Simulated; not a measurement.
**FeH2SO (model structure): convergence and level of theory in optics**

Settings are changed, step by step, from a base run on FeH2SO (model structure). The structure is a model built here, which may or may not match a known phase.

Program: an electronic-structure code. Level of theory: DFT, PBE+U, plane-wave PAW, default files, scalar-relativistic, independent-particle optical response without local fields. Results are calculated unless marked as measured.

Most raw output is cut from this account.

## Step 1: The starting structure

The cell holds 5 atoms: 1 Fe, 1 S, 1 O and 2 H. Its edges and angles: a = 3.667 Å, b = 3.667 Å, c = 32.556 Å, α = 90.0°, β = 90.0°, γ = 59.8°. The O of the upper face replaced by S in a single layer of FeH2O2. Vacuum lies along c. The height across the vacuum is the one that the program set for its solve, not the one typed.

The relaxation below was cut short; later steps start from its lowest step, where forces are still under 0.25 eV/Å.

## Step 2: Relaxation

The structure was built or cut out here, so it is relaxed before any spectrum is computed.

This step: DFT, PBE+U, plane-wave PAW, default files, scalar-relativistic, relaxation.

Input file input.yaml:

```yaml
crystal:
  lattice:
    - [3.66701486, 0.0, 0.0]
    - [1.84329725, 3.17005572, 0.0]
    - [0.0, 0.0, 19.952505]
  atoms:
    - { symbol: Fe, position: [0.31805326, 0.33294726, 0.5], spin: 3.0 }
    - { symbol: S, position: [0.0, 0.0, 0.5576449] }
    - { symbol: O, position: [0.65100051, 0.65100051, 0.4423551] }
    - { symbol: H, position: [0.08579636, 0.91255936, 0.60971219] }
    - { symbol: H, position: [0.73844115, 0.56520415, 0.39028781] }
  periodic: [true, true, false]
magnetization:
  spin_polarized: true
kpoints:
  mp_grid: { grid: [8, 8, 1] }
scf:
  occupations: { method: fermi_dirac, width: 0.05 }
hamiltonian:
  xc: pbe
  pseudopotentials: { kind: paw }
  hubbard: [{ species: Fe, l: d, u_eff: 5.3 }]
output:
  forces: true
  stress: true
relax:
  f_tol: 0.02
  max_steps: 50
  cell: {}
```

On the command line:

```console
$ dft run input.yaml --threads 4 --pin off --max-ram 8192MiB --backend cpu --events-out ev --progress --plain --runs-dir out
```

Run time: 12 min. Hardware: 4 threads of Intel Xeon 6975P-C (Granite Rapids), shared host; peak memory 1.4 GiB.

With the open boundary the program solves in a cell lengthened to 32.6 Å along the normal; volumes below are of that cell.

The program's message: “Error: variable-cell relaxation did not converge after 51 `relax_step` rows, as none of its last 4 fresh-basis SCF(s) at a relaxed cell met both thresholds with a finite energy. The last misses `relax …”

## Step 3: Spectrum

The spectrum is a sum over vertical transitions between filled and empty bands at the fixed density, so many empty bands are needed.

This step: DFT, PBE+U, plane-wave PAW, default files, scalar-relativistic, independent-particle optical response without local fields.

Input file input.yaml:

```yaml
crystal:
  lattice:
    - [3.5329770802, -0.7648375477, 0.0]
    - [1.1147348591, 3.8712205316, 0.0]
    - [0.0, 0.0, 32.5561320781]
  atoms:
    - { symbol: Fe, position: [0.1144060241, 0.530721124, 0.3022003295], spin: 3.0 }
    - { symbol: S, position: [0.0554769945, 0.0309075787, 0.3434832755] }
    - { symbol: O, position: [0.6100189193, 0.531030353, 0.2723952821] }
    - { symbol: H, position: [0.3917767581, 1.0121850224, 0.3623329881] }
    - { symbol: H, position: [0.6216125841, 0.3568672019, 0.2517499424] }
  periodic: [true, true, false]
magnetization:
  spin_polarized: true
kpoints:
  mp_grid: { grid: [7, 7, 1] }
scf:
  occupations: { method: gaussian, width: 0.02 }
hamiltonian:
  xc: pbe
  pseudopotentials: { kind: paw }
  hubbard: [{ species: Fe, l: d, u_eff: 5.3 }]
output:
  optics:
    e_range: [0, 15]
    de: 0.05
    sigma: 0.1
    nscf_kmesh: { grid: [10, 10, 1] }
    bands: { spectra_wanted_up_to: 15 }
```

The job ended after 2.9 min (4 threads; peak memory 3.7 GiB).

This step gave:

```
magnetization                                         : 4.000 μB
absolute magnetization                                : 4.021 μB
site moments                                          : 3.357, 0.007903, 0.02543, 0.003679, 0.002852 μB
static polarisability along x                         : 1.087 Å
onset (0.5 % absorbance, or the direct gap if higher) : 4.035 eV
strongest absorbance peak                             : 10.61 eV
peak absorbance                                       : 9.696 %
least direct gap on the mesh                          : 2.815 eV
bands summed                                          : 91
spectra valid up to                                   : 20.00 eV
program's estimate of the k-sum error in Im epsilon   : 0.05 %
electrons in the f-sum                                : 14.19
```

The absorbance of the free sheet has structure finer than the step of the table below, so its rows give means over 0.5 eV, whole bins alone (the curve runs from 0 to 15 eV). Peaks (eV: height): E ∥ x 6.25: 6.80, 7.70: 8.04, 9.15: 8.44, 10.60: 9.69; E ∥ y 4.50: 3.90, 5.45: 6.07, 6.30: 6.23, 8.50: 8.15, 9.50: 7.88, 10.60: 6.74.

Table of absorbance of the free sheet by photon energy; means over each step:

```
photon energy (eV)  E ∥ x (%)  E ∥ y (%)
               2.0          0          0
               2.5    0.00196    0.00360
               3.0      0.190      0.234
               3.5      0.382      0.325
               4.0      0.651      0.780
               4.5       1.80       3.45
               5.0       2.84       3.38
               5.5       4.78       5.34
               6.0       6.33       5.47
               6.5       5.83       5.54
               7.0       6.51       5.63
               7.5       7.17       6.42
               8.0       6.85       6.80
               8.5       6.36       7.55
               9.0       7.52       6.38
               9.5       7.93       7.49
              10.0       8.46       5.76
              10.5       9.22       6.20
              11.0       8.85       6.01
              11.5       7.08       6.02
              12.0       5.77       5.59
              12.5       4.81       5.31
              13.0       3.88       4.75
              13.5       3.31       4.41
              14.0       3.23       4.04
              14.5       3.07       3.93
```

## Step 4: Biaxial strain, x -2.0 %, y -2.0 %

How does the response follow a deformation of the cell?

Changes to input.yaml since step 3:

```diff
@@ -2,4 +2,4 @@
   lattice:
-    - [3.5329770802, -0.7648375477, 0.0]
-    - [1.1147348591, 3.8712205316, 0.0]
+    - [3.4623175386, -0.7495407967, 0.0]
+    - [1.0924401619, 3.793796121, 0.0]
     - [0.0, 0.0, 32.5561320781]
@@ -15,3 +15,3 @@
 kpoints:
-  mp_grid: { grid: [7, 7, 1] }
+  mp_grid: { grid: [8, 7, 1] }
 scf:
```

Elapsed: 2.8 min, on 4 threads; peak memory 3.6 GiB; 9.4 min of CPU time.

Numbers from this step:

* absolute magnetization: 4.020 μB
* site moments: 3.321, 0.008486, 0.02688, 0.003992, 0.003097 μB
* static polarisability along x: 1.104 Å
* onset (0.5 % absorbance, or the direct gap if higher): 4.025 eV
* strongest absorbance peak: 10.66 eV
* peak absorbance: 9.584 %
* least direct gap on the mesh: 2.715 eV
* bands summed: 90
* spectra valid up to: 20.16 eV
* program's estimate of the k-sum error in Im epsilon: 0.07 %
* electrons in the f-sum: 14.20

The atoms keep their fractional positions in the strained cell; they aren't relaxed.

The absorbance of the free sheet, E ∥ x has structure finer than the step of the table below, so its rows give means over 0.5 eV, whole bins alone (the curve runs from 0 to 15 eV). Peaks (eV: height): base run 6.25: 6.80, 7.70: 8.04, 9.15: 8.44, 10.60: 9.69; biaxial strain, x -2.0 %, y -2.0 % 6.35: 7.47, 7.05: 7.64, 8.00: 7.75, 10.65: 9.58.

The runs together, line E ∥ x. Table of absorbance of the free sheet, E ∥ x by photon energy; means over each step:

```
photon energy (eV)  base run (%)  biaxial strain, x -2.0 %, y -2.0 % (%)
               2.0             0                                       0
               2.5       0.00196                                 0.00997
               3.0         0.190                                   0.216
               3.5         0.382                                   0.350
               4.0         0.651                                   0.634
               4.5          1.80                                    1.73
               5.0          2.84                                    2.75
               5.5          4.78                                    4.03
               6.0          6.33                                    6.42
               6.5          5.83                                    6.75
               7.0          6.51                                    6.64
               7.5          7.17                                    6.99
               8.0          6.85                                    7.31
               8.5          6.36                                    6.55
               9.0          7.52                                    6.77
               9.5          7.93                                    7.68
              10.0          8.46                                    8.63
              10.5          9.22                                    9.18
              11.0          8.85                                    9.35
              11.5          7.08                                    8.19
              12.0          5.77                                    6.35
              12.5          4.81                                    5.42
              13.0          3.88                                    4.27
              13.5          3.31                                    3.60
              14.0          3.23                                    3.41
              14.5          3.07                                    3.36
```

The static polarisability goes from 1.09 to 1.10 Å, the least direct gap goes from 2.81 to 2.72 eV, the onset goes from 4.04 to 4.03 eV and the strongest peak goes from 10.6 to 10.7 eV, at about the same cost.

## Step 5: Spin-orbit coupling

Does spin-orbit coupling matter here? It needs spinor wave functions, so it costs several times more.

This step: DFT, PBE+U, plane-wave PAW, default files, with spin-orbit coupling, independent-particle optical response without local fields.

input.yaml, the sections that differ from step 4:

```yaml
crystal:
  lattice:
    - [3.5329770802, -0.7648375477, 0.0]
    - [1.1147348591, 3.8712205316, 0.0]
    - [0.0, 0.0, 32.5561320781]
  atoms:
    - { symbol: Fe, position: [0.1144060241, 0.530721124, 0.3022003295], spin: 3.0, spin_axis: [0.0, 0.0, 1.0] }
    - { symbol: S, position: [0.0554769945, 0.0309075787, 0.3434832755] }
    - { symbol: O, position: [0.6100189193, 0.531030353, 0.2723952821] }
    - { symbol: H, position: [0.3917767581, 1.0121850224, 0.3623329881] }
    - { symbol: H, position: [0.6216125841, 0.3568672019, 0.2517499424] }
  periodic: [true, true, false]
magnetization:
  noncollinear: true
  spin_orbit: true
kpoints:
  mp_grid: { grid: [7, 7, 1] }
hamiltonian:
  xc: pbe
  pseudopotentials: { kind: paw_fr }
  hubbard: [{ species: Fe, l: d, u_eff: 5.3 }]
# scf, output: as in step 4
```

Wall time 16 min (4 threads); peak memory 7.2 GiB; 58 min of CPU time.

Numbers from this step:

- magnetization: 3.996 μB
- absolute magnetization: 4.018 μB
- static polarisability along x: 1.087 Å
- least direct gap on the mesh: 2.813 eV
- bands summed: 146
- spectra valid up to: 18.01 eV
- electrons in the f-sum: 13.36

The sum runs over mesh points 0.17 Å⁻¹ apart with no interpolation, so peaks are partly noise of the mesh and static values carry its error.

The absorbance of the free sheet, E ∥ x has structure finer than the step of the table below, so its rows give means over 0.5 eV, whole bins alone (the curve runs from 0 to 15 eV). Peaks (eV: height): base run 6.25: 6.80, 7.70: 8.04, 9.15: 8.44, 10.60: 9.69; spin-orbit coupling 6.35: 7.56, 7.70: 8.44, 8.20: 7.64, 9.55: 9.39, 10.55: 10.1.

The runs together, line E ∥ x. The absorbance of the free sheet, E ∥ x by photon energy; means over each step:

```
photon energy (eV)  base run (%)  spin-orbit coupling (%)
               2.0             0                        0
               2.5       0.00196                  0.00436
               3.0         0.190                    0.176
               3.5         0.382                    0.385
               4.0         0.651                    0.672
               4.5          1.80                     1.80
               5.0          2.84                     2.80
               5.5          4.78                     4.71
               6.0          6.33                     6.29
               6.5          5.83                     5.92
               7.0          6.51                     6.56
               7.5          7.17                     7.12
               8.0          6.85                     6.93
               8.5          6.36                     6.18
               9.0          7.52                     7.56
               9.5          7.93                     8.11
              10.0          8.46                     8.16
              10.5          9.22                     9.38
              11.0          8.85                     8.93
              11.5          7.08                     7.02
              12.0          5.77                     5.76
              12.5          4.81                     4.80
              13.0          3.88                     3.90
              13.5          3.31                     3.28
              14.0          3.23                     3.25
              14.5          3.07                     3.10
```

The static polarisability stays at 1.09 Å and the least direct gap stays at 2.81 eV, at 5.5 times the base run's time.

## Step 6: A changed input

In this try the input is made faulty on purpose, to show what that does.

This step: DFT, PBE+U, plane-wave PAW, default files, scalar-relativistic, independent-particle optical response without local fields.

Changes to input.yaml since step 5:

```diff
@@ -6,3 +6,3 @@
   atoms:
-    - { symbol: Fe, position: [0.1144060241, 0.530721124, 0.3022003295], spin: 3.0, spin_axis: [0.0, 0.0, 1.0] }
+    - { symbol: Fe, position: [0.1144060241, 0.530721124, 0.3022003295], spin: 3.0 }
     - { symbol: S, position: [0.0554769945, 0.0309075787, 0.3434832755] }
@@ -13,4 +13,3 @@
 magnetization:
-  noncollinear: true
-  spin_orbit: true
+  spin_polarized: true
 kpoints:
@@ -19,5 +18,6 @@
   occupations: { method: gaussian, width: 0.02 }
+  max_iter: 60
 hamiltonian:
   xc: pbe
-  pseudopotentials: { kind: paw_fr }
+  pseudopotentials: { kind: paw }
   hubbard: [{ species: Fe, l: d, u_eff: 5.3 }]
@@ -27,3 +27,3 @@
     de: 0.05
-    sigma: 0.1
+    sigma: 3.0
     nscf_kmesh: { grid: [10, 10, 1] }
```

Run time: 5 min. Hardware: 4 threads; peak memory 5.5 GiB; 18 min of CPU time.

The run finished. A setting was moved off its sound value on purpose, so it serves as a test and not as the result.

The fault put into the input: lines several electronvolts wide (output.optics.sigma = 3.0).

The cure is to go back to the base run's input.

The static polarisability goes from 1.09 to 1.22 Å, the least direct gap stays at 2.81 eV and the strongest peak, at 10.6 eV before, now lies at 9.94 eV, at 1.7 times the base run's time. The lines are 3 eV wide here and 0.1 eV there, which moves peaks by itself.

The absorbance of the free sheet, E ∥ x has structure finer than the step of the table below, so its rows give means over 0.5 eV, whole bins alone (the curve runs from 0 to 15 eV). Peaks (eV: height): sound run 6.25: 6.80, 7.70: 8.04, 9.15: 8.44, 10.60: 9.69; this run 9.95: 7.28.

The runs together, line E ∥ x. Table of absorbance of the free sheet, E ∥ x by photon energy; means over each step:

```
photon energy (eV)  sound run (%)  this run (%)
               0.5              0        0.0124
               1.0              0        0.0499
               1.5              0         0.123
               2.0              0         0.245
               2.5        0.00196         0.434
               3.0          0.190         0.706
               3.5          0.382          1.07
               4.0          0.651          1.54
               4.5           1.80          2.09
               5.0           2.84          2.72
               5.5           4.78          3.40
               6.0           6.33          4.09
               6.5           5.83          4.77
               7.0           6.51          5.39
               7.5           7.17          5.95
               8.0           6.85          6.42
               8.5           6.36          6.79
               9.0           7.52          7.06
               9.5           7.93          7.22
              10.0           8.46          7.27
              10.5           9.22          7.20
              11.0           8.85          7.01
              11.5           7.08          6.71
              12.0           5.77          6.33
              12.5           4.81          5.88
              13.0           3.88          5.39
              13.5           3.31          4.90
              14.0           3.23          4.43
              14.5           3.07          4.01
```

## Step 7: Sum at the mesh points, 10×9×1

How good is the plain sum over mesh points?

Changes to input.yaml since step 6:

```diff
@@ -18,3 +18,2 @@
   occupations: { method: gaussian, width: 0.02 }
-  max_iter: 60
 hamiltonian:
@@ -27,4 +26,5 @@
     de: 0.05
-    sigma: 3.0
-    nscf_kmesh: { grid: [10, 10, 1] }
+    sigma: 0.1
+    nscf_kmesh: { grid: [10, 9, 1] }
+    kdotp_interpolation: "off"
     bands: { spectra_wanted_up_to: 15 }
```

It took 92 s on 4 threads; peak memory 3.3 GiB.

Read-outs, printed or worked out from the files:

* magnetization: 4.000 μB
* absolute magnetization: 4.021 μB
* site moments: 3.357, 0.007903, 0.02543, 0.003679, 0.002852 μB
* least direct gap on the mesh: 2.815 eV
* bands summed: 91
* spectra valid up to: 20.11 eV
* electrons in the f-sum: 14.19

The sum runs over mesh points 0.17 Å⁻¹ apart with no interpolation, so peaks are partly noise of the mesh and static values carry its error.

(Continued in part 2 of 2.)

[Logs are printed without paths, hosts, clocks, repeated set-up lines and the standing remarks that a program may print on its own settings, such as how far it seeks lower states.]

[Hosts, paths, dates, database ids (printed as entryN), source tags and the programs' standing remarks are cut or masked in the printed files.]
